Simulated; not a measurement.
# SF6 (Im-3m): a soft mode frozen in

Which phase does SF6 (Im-3m) fall into along its unstable mode, and how much energy does it gain?

Main program and level: unnamed code; DFT PBEsol, scalar-relativistic, plane waves, PAW.

## Step 1: The starting structure

It takes space group Im-3m (No. 229, cubic). Conventional cell: a = 6.321 Å, b = 6.321 Å, c = 6.321 Å, α = 90.00°, β = 90.00°, γ = 90.00°. Nearest to S lie 6 F at 1.58 Å. F has 1 S at 1.58 Å nearest. Farther neighbours and most contacts between anions are not listed.

## Step 2: Linear response at the zone centre

The cell comes from relaxations at this level that are not shown. The zone centre is the only wavevector solved here; it holds the modes that light can see, as far as symmetry allows. The response to a homogeneous field gives the Born charges and the dielectric tensor, and its change with displacement the Raman tensors.

The input, input.yaml:

```yaml
crystal:
  lattice:
    - [-3.1604623201, 3.1604623201, 3.1604623201]
    - [3.1604623201, -3.1604623201, 3.1604623201]
    - [3.1604623201, 3.1604623201, -3.1604623201]
  atoms:
    - { symbol: S, position: [0.0, 0.0, 0.0] }
    - { symbol: F, position: [0.7497239877, 0.7497239877, 0.0] }
    - { symbol: F, position: [0.2502760123, 0.2502760123, 0.0] }
    - { symbol: F, position: [0.0, 0.2502760123, 0.2502760123] }
    - { symbol: F, position: [0.0, 0.7497239877, 0.7497239877] }
    - { symbol: F, position: [0.7497239877, 0.0, 0.7497239877] }
    - { symbol: F, position: [0.2502760123, 0.0, 0.2502760123] }
kpoints:
  mp_grid: { grid: [4, 4, 4] }
hamiltonian:
  xc: pbesol
scf:
  occupations: { method: fixed }
output:
  eigenvalues: true
phonons:
  method: dfpt
  dielectric: true
  rigid_motions: translations
  raman: true
```

Run with:

```console
> dft run input.yaml --threads 4 --pin off --max-ram 7168MiB --backend cpu --events-out ev --progress --plain --runs-dir out
```

Numbers of over 12 decimals in the logs are rounded to 6 here.

What it wrote:

```text
Engine: dft, x86_64-unknown-linux-gnu
Pseudopotentials: kind: paw
Pseudopotential: S, paw, valence charge 6, recommended cutoff 420 eV (normal), S.paw
Pseudopotential: F, paw, valence charge 7, recommended cutoff 420 eV (normal), F.paw
Functional definition: PBEsol
  exchange = pbesol_x
  correlation = pbesol_c
Crystal: 7 atoms, lattice volume = 126.273 Å³
Basis set: ecut = 420 eV, 2491 PW (Γ), exchange–correlation on 80×80×80 points (8 copies of the dense FFT grid, shifted against one another)
Bands: 31, of which v1, the nominal top of the filled ones, is band 24 counted from 1 (23 counted from 0)
Symmetry: 48 space group operations
k-points: 24 of 64 (irreducible under 2 space group operations, time reversal used)
Non-local potential: S, projectors of the file, l = 0: 2, l = 1: 2, l = 2: 2
Non-local potential: F, projectors of the file, l = 0: 2, l = 1: 2, l = 2: 1
PAW form: soft (Blöchl's): semilocal exchange-correlation on the pseudo side does not see the compensation charge
PAW frozen core: S, regenerated for the run's functional, and the local potential with it (the file was generated under x = pbe(κ = 0.804, μ = 0.219515), c = pbe(β = 0.066725))
PAW frozen core: F, regenerated for the run's functional, and the local potential with it (the file was generated under x = pbe(κ = 0.804, μ = 0.219515), c = pbe(β = 0.066725))
PAW one-centre angular grid: S, 110 points (default); XC on 64 Gauss nodes
PAW one-centre angular grid: F, 110 points (default); XC on 64 Gauss nodes
Initial density: superposition of atomic densities (neutral atoms: chi_scale 0, normalization atom), corrected by the library's trained network
Initial wavefunctions: pseudopotential atomic-orbital guess
Functional: x = pbesol(κ = 0.804, μ = 0.123457), c = pbesol(β = 0.046)
SCF iter   1: F=—  HF=-5683.877121 eV  |F-HF|=—  |Δ(HF+E_count)|=         —  Δρ=1.10e-2  dr2=6.56e-2  ethr=1.77e-3  ⟨swp⟩=4.3  Hψ=3308  notcnv=0  defer=117
preconditioner: auto → Resta (q_TF=auto, 2.322 Å⁻¹)  ε∞=2.4  [insulator: Δε(μ)=6.423 eV  Ē_g=19.019 eV  n_scr=18 (ndim 8)  ℏωp=22.9 eV  f_vac=0.460  ε∞_Penn≈2.4]
SCF iter   2: F=—  HF=-5683.863133 eV  |F-HF|=—  |Δ(HF+E_count)|=   1.40e-2  Δρ=2.88e-3  dr2=4.61e-3  ethr=1.37e-4  ⟨swp⟩=2.2  Hψ=1369  notcnv=0  defer=116
SCF iter   3: F=—  HF=-5683.864574 eV  |F-HF|=—  |Δ(HF+E_count)|=   1.44e-3  Δρ=1.44e-3  dr2=8.23e-4  ethr=9.60e-6  ⟨swp⟩=2.2  Hψ=1115  notcnv=0  defer=118
SCF iter   4: F=—  HF=-5683.864900 eV  |F-HF|=—  |Δ(HF+E_count)|=   3.27e-4  Δρ=1.87e-4  dr2=2.89e-5  ethr=1.71e-6  ⟨swp⟩=2.8  Hψ=1309  notcnv=0  defer=116
SCF iter   5: F=—  HF=-5683.864916 eV  |F-HF|=—  |Δ(HF+E_count)|=   1.58e-5  Δρ=3.91e-5  dr2=1.81e-6  ethr=6.03e-8  ⟨swp⟩=2.2  Hψ=1179  notcnv=0  defer=108
SCF iter   6: F=—  HF=-5683.864916 eV  |F-HF|=—  |Δ(HF+E_count)|=   6.76e-8  Δρ=4.57e-6  dr2=2.05e-8  ethr=3.76e-9  ⟨swp⟩=2.8  Hψ=1356  notcnv=0  defer=90
SCF iter   7: F=—  HF=-5683.864916 eV  |F-HF|=—  |Δ(HF+E_count)|=   3.42e-8  Δρ=9.68e-7  dr2=8.78e-10  ethr=4.27e-11  ⟨swp⟩=2.2  Hψ=1158  notcnv=0  defer=90
SCF iter   8: F=-5683.864916 eV  HF=-5683.864916 eV  |F-HF|=4.73e-11  |Δ(HF+E_count)|=   1.64e-9  Δρ=9.35e-8  dr2=1.14e-11  ethr=1.00e-12  ⟨swp⟩=12.5  Hψ=4990  notcnv=0
SCF 1 converged in 8 iterations: F = -5683.864916 eV  dr2 = 1.14e-11
  greatest PAW one-centre occupation: 0.936 electrons in one spin orbital (limit 2), on the F atom at site 2 (counted from 0), in its partial waves of l = 0
DFPT response loops at Γ: preconditioner auto → none (the input reference at scf.mixing.eps_inf says where Resta's filter doesn't serve); β = 0.50; Broyden in place of MSR1
── the response to a field inside a basis, on 4×4×4 k-points: an SCF that follows is theirs, and a resumed run solves both again ──
Bands: 25, of which v1, the nominal top of the filled ones, is band 24 counted from 1 (23 counted from 0)
k-points: 6 of 64
Initial density: handed on by an earlier stage of this run
Initial wavefunctions: pseudopotential atomic-orbital guess (no wavefunctions were taken with the density)
Eigensolver: Dense (6 Hₖ)
SCF iter   1: F=—  HF=-5683.838061 eV  |F-HF|=—  |Δ(HF+E_count)|=         —  Δρ=4.61e-4  dr2=5.77e-5  ethr=1.00e-1
preconditioner: auto → Resta (q_TF=auto, 2.322 Å⁻¹)  ε∞=3.4  [insulator: Δε(μ)=6.606 eV  Ē_g=14.738 eV  n_scr=18 (ndim 8)  ℏωp=22.9 eV  f_vac=0.460  ε∞_Penn≈3.4]
SCF iter   2: F=—  HF=-5683.838044 eV  |F-HF|=—  |Δ(HF+E_count)|=   1.67e-5  Δρ=1.60e-4  dr2=1.11e-5  ethr=1.20e-7
SCF iter   3: F=—  HF=-5683.838044 eV  |F-HF|=—  |Δ(HF+E_count)|=   1.73e-7  Δρ=6.32e-5  dr2=1.51e-6  ethr=2.32e-8
SCF iter   4: F=—  HF=-5683.838044 eV  |F-HF|=—  |Δ(HF+E_count)|=   1.85e-8  Δρ=8.38e-6  dr2=1.28e-7  ethr=3.15e-9
SCF iter   5: F=—  HF=-5683.838044 eV  |F-HF|=—  |Δ(HF+E_count)|=   2.58e-8  Δρ=2.26e-6  dr2=7.06e-9  ethr=2.66e-10
SCF iter   6: F=-5683.838044 eV  HF=-5683.838044 eV  |F-HF|=2.33e-10  |Δ(HF+E_count)|=   1.69e-9  Δρ=3.03e-7  dr2=9.10e-11  ethr=1.47e-11
SCF 1 converged in 6 iterations: F = -5683.838044 eV  dr2 = 9.10e-11
  greatest PAW one-centre occupation: 0.936 electrons in one spin orbital (limit 2), on the F atom at site 5 (counted from 0), in its partial waves of l = 0
DFPT response loops at Γ: mixed as the last ones told, above
DFPT response loops at Γ: mixed as the last ones told, above
DFPT response loops at Γ: mixed as the last ones told, above
SCF converged after 8 iterations
Free energy (F): -5683.864916 eV
Harris-Foulkes:  -5683.864916 eV  (|F-HF|=4.73e-11)
Internal energy: -5683.864916 eV  (E = F + TS)
E sigma→0 (E₀):  -5683.864916 eV
Fermi energy:    -3.906925 eV
--- Per-component energies (eV) ---
  E_band       = -560.582289
  E_kinetic    = 1354.377981
  E_local      = -5821.156244  (includes V_loc(G=0)·N_el)
  E_nonlocal   = 466.997691
  E_hartree    = 2266.551673
  E_xc         = -565.898721
  E_vxc        = -693.542274  (∫ρ·V_xc dr)
  E_paw        = -1746.123095  (= ΣΔE_a)
  E_vpaw       = -400.375215  (= ΣTr[D̂ρ^β])
  E_aug_tail   = 0.012359  (compensation charges beyond the density's cutoff)
  E_ewald      = -1638.943165
  E_core_change = 0.316605  (= ΣΔE_core)
  E_smearing   = -0.000000  (= −TS)
  E_closure    = -0.000000  (closes the sum)
  Σ components = -5683.864916   (vs F -5683.864916, Δ=0.00e0)
--- Band table (eV; the first three rows and the last of 24) ---
  k-point 0: bands = [... 20 lower, -5.0924, -3.9069, -3.9069, -3.9069, 2.5328, 6.1452, 8.0403, 8.0403, ... 3 higher]
  k-point 1: bands = [... 20 lower, -5.0470, -3.9342, -3.9238, -3.9231, 2.8380, 6.3828, 7.7392, 7.9006, ... 3 higher]
  k-point 2: bands = [... 20 lower, -4.9843, -3.9638, -3.9428, -3.9393, 3.1631, 6.7774, 7.4514, 7.7072, ... 3 higher]
  k-point 23: bands = [... 20 lower, -4.9665, -3.9305, -3.9305, -3.9305, 3.0094, 7.9911, 7.9911, 7.9911, ... 3 higher]
--- Phonons (Γ-DFPT): 3 representative perturbations + reference, on 24 of 64 k-points (Σ response iterations 12) ---
  k mesh reduced under 2 symmetry operations, with k and −k counted as one. Each operation leaves every solved perturbation unchanged. A smaller set is not considered because the run solves the response to a homogeneous field
  ASR residual: 7.807e-5 → 0.000e0 eV/Å²; symmetrization residual: 6.615e-6 eV/Å²
  ASR residual per site (eV/Å²): 1.55e-5 7.81e-5 7.81e-5 7.81e-5 7.81e-5 7.81e-5 7.81e-5
  Γ frequencies (cm⁻¹): -11.30 -11.30 -11.30 0.00 0.00 0.00 322.09 322.09 322.09 488.74 488.74 488.74 570.75 570.75 570.75 600.08 600.08 725.87 863.36 863.36 863.36
  ε∞ (high-frequency dielectric tensor):
        1.577929     0.000000     0.000000
       -0.000000     1.577929    -0.000000
       -0.000000    -0.000000     1.577929
  softest optical mode at Γ: -11.30 cm⁻¹; the repairs (sum rule, projections) moved no ω² at Γ by more than (1.76 cm⁻¹)²
  Born effective charges Z* (e; rows j = field, columns β = displacement):
    site 0:
         3.73797   -0.00000   -0.00000
         0.00000    3.73797   -0.00000
         0.00000   -0.00000    3.73797
    site 1:
        -0.41679    0.00000    0.00000
         0.00000   -0.41679   -0.00000
        -0.00000    0.00000   -1.03541
    site 2:
        -0.41679    0.00000    0.00000
         0.00000   -0.41679    0.00000
         0.00000   -0.00000   -1.03541
    site 3:
        -1.03541    0.00000   -0.00000
        -0.00000   -0.41679    0.00000
        -0.00000    0.00000   -0.41679
    site 4:
        -1.03541    0.00000    0.00000
        -0.00000   -0.41679    0.00000
         0.00000    0.00000   -0.41679
    site 5:
        -0.41679   -0.00000   -0.00000
        -0.00000   -1.03541   -0.00000
        -0.00000   -0.00000   -0.41679
    site 6:
        -0.41679    0.00000   -0.00000
         0.00000   -1.03541   -0.00000
         0.00000   -0.00000   -0.41679
  Z* charge neutrality: 2.387e-5 e pre-enforcement
  k-mesh period / interband length: 21.9 Å / 0.76 Å = 29.00 at k = (0.0000, 0.0000, 0.0000), direct gap 6.440 eV — 14 or more, which is no proof of convergence
  Raman tensors (in the event stream and the table raman_tensors.tsv): an entry may err by 6.8e-3 Å², one of the second-order susceptibility by 9.6e-21 pm/V (basis, points and sum rule); their sum over the sites missed zero by 1.333e-15 Å² ahead of its enforcement
  optical modes at Γ without the LO–TO term, one row a degenerate level:
      ω (cm⁻¹)  modes    IR ((D/Å)²/amu)  static Raman (Å⁴/amu)  depolarisation
        -11.30      3             0.0000                 0.0000               —
        322.09      3             0.0000                 0.0000               —
        488.74      3             0.0000                 6.4893           0.750
        570.75      3             2.4884                 0.0000               —
        600.08      2             0.0000                11.4382           0.750
        725.87      1             0.0000                46.2103           0.000
        863.36      3            38.0185                 0.0000               —
  optical modes at Γ + LO–TO along q̂ = [1.0000, 0.0000, 0.0000]:
      ω (cm⁻¹)  modes    IR ((D/Å)²/amu)  static Raman (Å⁴/amu)  depolarisation
        -11.30      3             0.0000                 0.0000               —
        322.09      3             0.0000                 0.0000               —
        488.74      3             0.0000                 6.4893           0.750
        570.75      2             1.6590                 0.0000               —
        576.58      1             0.4681                 0.0000               —
        600.08      2             0.0000                11.4382           0.750
        725.87      1             0.0000                46.2103           0.000
        863.36      2            25.3457                 0.0000               —
        939.81      1            13.0342                 0.0000               —
  optical modes at Γ + LO–TO along q̂ = [0.0000, 1.0000, 0.0000]:
      ω (cm⁻¹)  modes    IR ((D/Å)²/amu)  static Raman (Å⁴/amu)  depolarisation
        -11.30      3             0.0000                 0.0000               —
        322.09      3             0.0000                 0.0000               —
        488.74      3             0.0000                 6.4893           0.750
        570.75      2             1.6590                 0.0000               —
        576.58      1             0.4681                 0.0000               —
        600.08      2             0.0000                11.4382           0.750
        725.87      1             0.0000                46.2103           0.000
        863.36      2            25.3457                 0.0000               —
        939.81      1            13.0342                 0.0000               —
  optical modes at Γ + LO–TO along q̂ = [0.0000, 0.0000, 1.0000]:
      ω (cm⁻¹)  modes    IR ((D/Å)²/amu)  static Raman (Å⁴/amu)  depolarisation
        -11.30      3             0.0000                 0.0000               —
        322.09      3             0.0000                 0.0000               —
        488.74      3             0.0000                 6.4893           0.750
        570.75      2             1.6590                 0.0000               —
        576.58      1             0.4681                 0.0000               —
        600.08      2             0.0000                11.4382           0.750
        725.87      1             0.0000                46.2103           0.000
        863.36      2            25.3457                 0.0000               —
        939.81      1            13.0342                 0.0000               —
```

Run time: 57 s. Hardware: 4 threads of Intel Xeon Platinum 8488C (Sapphire Rapids), shared host; peak memory 1.5 GiB; 3.2 min of CPU time.

A gap read on the k-mesh alone can miss the band edges.

Numbers from this step:

```yaml
gap_on_the_k_mesh: 6.440 eV
volume_per_atom: 18.04 Å³
sum_rule_residual_before_enforcement: 7.81e-5 eV/Å²
miss_of_the_charge_sum_rule: 2.39e-5 e
point_group: m-3m
highest_optical_mode_at_the_zone_centre_no_lo_to_term: 863.4 cm⁻¹
lowest_optical_zone_centre_mode: -11.3 cm⁻¹
mean_high_frequency_dielectric_constant: 1.578
largest_born_charge_third_of_the_trace: 3.738 e
top_of_the_zone_centre_spectrum_with_the_field: 939.8 cm⁻¹
```

Without the LO-TO term. Patterns of degenerate modes are one choice out of their space. Modes at Γ, with each element's share of the kinetic energy (negative means imaginary):

| mode | frequency (cm⁻¹) | symmetry | S % | F % |
| --- | --- | --- | --- | --- |
| 1 | -11.3 | T1g | 0 | 100 |
| 2 | -11.3 | T1g | 0 | 100 |
| 3 | -11.3 | T1g | 0 | 100 |
| 4 | 0.0 | acoustic | 22 | 78 |
| 5 | 0.0 | acoustic | 22 | 78 |
| 6 | 0.0 | acoustic | 22 | 78 |
| 7 | 322.1 | T2u | 0 | 100 |
| 8 | 322.1 | T2u | 0 | 100 |
| 9 | 322.1 | T2u | 0 | 100 |
| 10 | 488.7 | T2g | 0 | 100 |
| 11 | 488.7 | T2g | 0 | 100 |
| 12 | 488.7 | T2g | 0 | 100 |
| 13 | 570.8 | T1u | 16 | 84 |
| 14 | 570.8 | T1u | 16 | 84 |
| 15 | 570.8 | T1u | 16 | 84 |
| 16 | 600.1 | Eg | 0 | 100 |
| 17 | 600.1 | Eg | 0 | 100 |
| 18 | 725.9 | A1g | 0 | 100 |
| 19 | 863.4 | T1u | 62 | 38 |
| 20 | 863.4 | T1u | 62 | 38 |
| 21 | 863.4 | T1u | 62 | 38 |

Displacements in mode 8 (322.1 cm⁻¹), the largest set to 1:
```
S1   0.00  0.00  0.00
F2  -0.36 -1.00  0.00
F3  -0.36 -1.00  0.00
F4   0.00  1.00  0.63
F5   0.00  1.00  0.63
F6   0.36  0.00 -0.63
F7   0.36  0.00 -0.63
```

Displacements in mode 15 (570.8 cm⁻¹), the largest set to 1:
```
S1   0.00 -0.45  0.71
F2   0.00  0.51  1.00
F3   0.00  0.51  1.00
F4   0.00  0.51 -0.80
F5   0.00  0.51 -0.80
F6   0.00 -0.63 -0.80
F7   0.00 -0.63 -0.80
```

Before it was imposed, the acoustic sum rule was missed by 7.8e-5 eV/Å² and the charge sum rule by 2.4e-5 e. Small misses are needed for a sound result but don't prove that mesh and cutoff are converged. The lowest optical mode is imaginary, 11.3i cm⁻¹, so the energy falls along it.

[end of part 1 of 2]

[Logs are printed without paths, hosts, clocks, repeated set-up lines and the standing remarks that a program may print on its own settings, such as how far it seeks lower states.]

[Hosts, paths, dates, database ids (printed as entryN), source tags and the programs' standing remarks are cut or masked in the printed files.]
